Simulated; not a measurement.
## Zr32O63 (V_O): charge-transition level (+1/0) of V_O above the valence top against share of exact exchange, fitted and tested on a withheld row

System: Zr32O63 (V_O), 32 Zr and 63 O in the cell. Cell as run: a = 10.256, b = 10.422, c = 10.592 Å, angles 90.0, 99.6, 90.0°, 95 atoms. From the study “How the gap and the level of V_O in ZrO2 (P2_1/c) follow the exchange fraction”.

Method: plane-wave PAW DFT; relaxations with PBEsol, then single points with PBEsol and PBE0 form with several shares of exact exchange, on supercells at fixed charge in a uniform background. Settings shared by all rows: PAW set soft 1. The atoms were held at the semilocal structure, so a distortion that exact exchange would bring is missing. Only the charges 0 and +1 were run, each from one start, so (+1/0) need not be a change between stable states. Limits: sampling at the zone centre alone can move energies of charged and open-shell states by tenths of an eV or more in cells of this size; the structures are those of PBEsol; force components of up to 0.41 eV/Å remain in a run at the final settings.

One row a share; atoms held at the PBEsol structures; the zone centre alone.

Results; the value marked ? is withheld:

| share of exact exchange | charge-transition level (+1/0) of V_O above the valence top (eV) |
| --- | --- |
| 0.1 | 3.583 |
| 0.2 | 4.187 |
| 0.25 | 4.494 |
| 0.3 | ? |
| 0.4 | 5.434 |

Q: What charge-transition level (+1/0) of V_O above the valence top should the row at share of exact exchange = 0.3 hold? Fit a suitable law to the other rows.

**Law.** With the atoms held, the exchange term enters the Hamiltonian in proportion to its share α and the orbitals change little, so a charge-transition level of a localised state, formed from total energies and counted from the valence top, moves nearly on a straight line in α. In symbols, E = c0 + c1 α, with charge-transition level (+1/0) of V_O above the valence top in eV.

**Fit.** Least squares on 4 rows: the means are 0.2375 for α and 4.4245 for the value; the sums about the means are Sxx = 0.046875 and Sxy = 0.289525. So c1 = Sxy/Sxx = 6.17653 and c0 = 4.4245 − c1 × 0.2375 = 2.95757.

```
share of exact exchange     α  computed     fit  computed − fit
                    0.1   0.1     3.583  3.5752          0.0078
                    0.2   0.2     4.187  4.1929         -0.0059
                   0.25  0.25     4.494  4.5017         -0.0077
                    0.4   0.4     5.434  5.4282          0.0058
```

The slope is 0.618 eV for each 0.1 of exact exchange.

**Prediction.** At share of exact exchange = 0.3, α = 0.3, so the law predicts 4.8105 eV. The computed value is 4.804 eV, 0.0065 below the prediction (0.1 % of it). The row lies between fitted rows, so this is an interpolation. The miss is about equal to the rms residual of the fit, 0.0069.

Measured cost of this study's runs, whether or not they are used above, on shared hosts:

| run | level | formula | atoms | charge | k-mesh | cutoff | hardware | runs | wall time |
| --- | --- | --- | --- | --- | --- | --- | --- | --- | --- |
| SCF, from a saved state | PBE0-type hybrid | Zr32O63 | 95 | 0 | 1×1×1 | 420 eV | 1 × NVIDIA GB200 (shared by up to 2 runs) with 32 threads of Arm Neoverse V2 | 3 | 8.1 to 9.4 s each |
| SCF and fields at the nuclei, from a saved state | PBE0-type hybrid, spin-polarised | Zr32O63 | 95 | +1 | 1×1×1 | 420 eV | 1 × NVIDIA GB200 (shared by up to 2 runs) with 32 threads of Arm Neoverse V2 | 3 | 20 to 23 s each |
| SCF and bands | PBE0-type hybrid | ZrO2 | 12 | 0 | 2×2×2 | 420 eV | 1 × NVIDIA GB200 (shared by up to 2 runs) with 32 threads of Arm Neoverse V2 | 3 | 93 s to 2 min each |
| place-levels (post-processing) | PBE0-type hybrid | Zr32O63 | 95 | 0 | – | – | 32 threads of Arm Neoverse V2 | 1 | 0.18 s |

Each time is that of one step. Some steps read the files of earlier runs, which need not all be listed here.

[Logs are printed without paths, hosts, clocks, repeated set-up lines and the standing remarks that a program may print on its own settings, such as how far it seeks lower states.]

[Hosts, paths, dates, database ids (printed as entryN), source tags and the programs' standing remarks are cut or masked in the printed files.]
